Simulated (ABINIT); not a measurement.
A series of runs on Cu2O (Cuprite).

The database entry behind the starting cell differs from later determinations by our own check (0.1 to 0.3 % short, probably kX units), so it need not match the best structure at ambient conditions.

It takes space group Pn-3m (No. 224, cubic). Conventional cell: a = 4.260 Å, b = 4.260 Å, c = 4.260 Å, α = 90.00°, β = 90.00°, γ = 90.00°. Nearest to Cu lie 2 O at 1.84 Å. Nearest to O lie 4 Cu at 1.84 Å. Farther neighbours and most contacts between anions are not listed.

```xyz
6
Lattice="4.2600 0.0000 0.0000 0.0000 4.2600 0.0000 0.0000 0.0000 4.2600" Properties=species:S:1:pos:R:3 pbc="T T T"
Cu    1.0650    1.0650    1.0650
Cu    1.0650    3.1950    3.1950
Cu    3.1950    3.1950    1.0650
Cu    3.1950    1.0650    3.1950
O     0.0000    0.0000    0.0000
O     2.1300    2.1300    2.1300
```

The cell and positions come from the Crystallography Open Database and are kept as given unless a step says otherwise.

Binding of the lowest exciton below the direct gap on several meshes. The term is the screened Coulomb energy of one cell of the mesh. Program: ABINIT 10.8.3.

```csv
run,mesh cell's Coulomb term (eV),binding (eV)
10×10×10,0.08419,0.086
6×6×6,0.1403,0.135
4×4×4,0.2105,0.188
```

Fit the values against the mesh cell's Coulomb term by a straight line and predict the withheld run, 8×8×8 (mesh cell's Coulomb term = 0.1052). How good is the prediction?

Least squares: the means are x = 0.145 and y = 0.137 eV; Σ(x − x̄)(y − ȳ) = 0.006448 and Σ(x − x̄)² = 0.008007, so the slope is 0.8053.

binding: 0.020 +0.8053 x eV, with an r.m.s. residual of 0.002 eV. It predicts 0.105 eV; the run gave 0.105 eV, a miss of +0.000 eV, 0 % of the range of the series. The prediction is good.

The binding follows the mesh's own term while the mesh is too coarse to resolve the exciton, and levels off only beyond that, so no converged binding can be read from this line.

Limits: not at the basis limit; d shell near the gap, gap tends to lie low.

Wall times in the study that this comes from, which may hold more runs than are used here (ABINIT, LDA, Cu2O, 6 atoms, cutoff 38 Ha), all on 4 MPI ranks of Arm Neoverse V2, shared host:

| run | k-mesh | bands | empty bands | screening cutoff | wall time |
| --- | --- | --- | --- | --- | --- |
| SCF | 6×6×6 | – | – | – | 71 s |
| states at fixed density | 4×4×4 | 147 | – | – | 68 s |
| BSE | 4×4×4 | 45 | 1 | 3 Ha | 4.5 s |
| states at fixed density | 6×6×6 | 56 | – | – | 32 s |
| BSE | 6×6×6 | 45 | 1 | 3 Ha | 16 s |
| states at fixed density | 8×8×8 | 56 | – | – | 55 s |
| BSE | 8×8×8 | 45 | 1 | 3 Ha | 73 s |
| states at fixed density | 10×10×10 | 56 | – | – | 84 s |
| BSE | 10×10×10 | 45 | 1 | 3 Ha | 4.9 min |

Each time is that of one step. Some steps read the files of earlier runs, which need not all be listed here.

[Paths, hosts, dates, memory and timing lines, banners, echoed tables and standing remarks are left out of the program output.]

[Logs are printed without paths, hosts, clocks, repeated set-up lines and the standing remarks that a program may print on its own settings, such as how far it seeks lower states.]

[Runs of the session that timed out or met a known fault of the program may be left out.]

[Hosts, paths, dates, database ids (printed as entryN), source tags and the programs' standing remarks are cut or masked in the printed files.]

[G0W0 gaps are taken among the corrected bands and points alone; a level outside them can change the order at an edge.]

[Where the unnamed code stands beside ABINIT at settings called matched, ABINIT's density can come from a denser mesh and the files from another edition; pairs whose starting gaps differed by over 0.03 eV were left out, so agreement reads better than it is.]
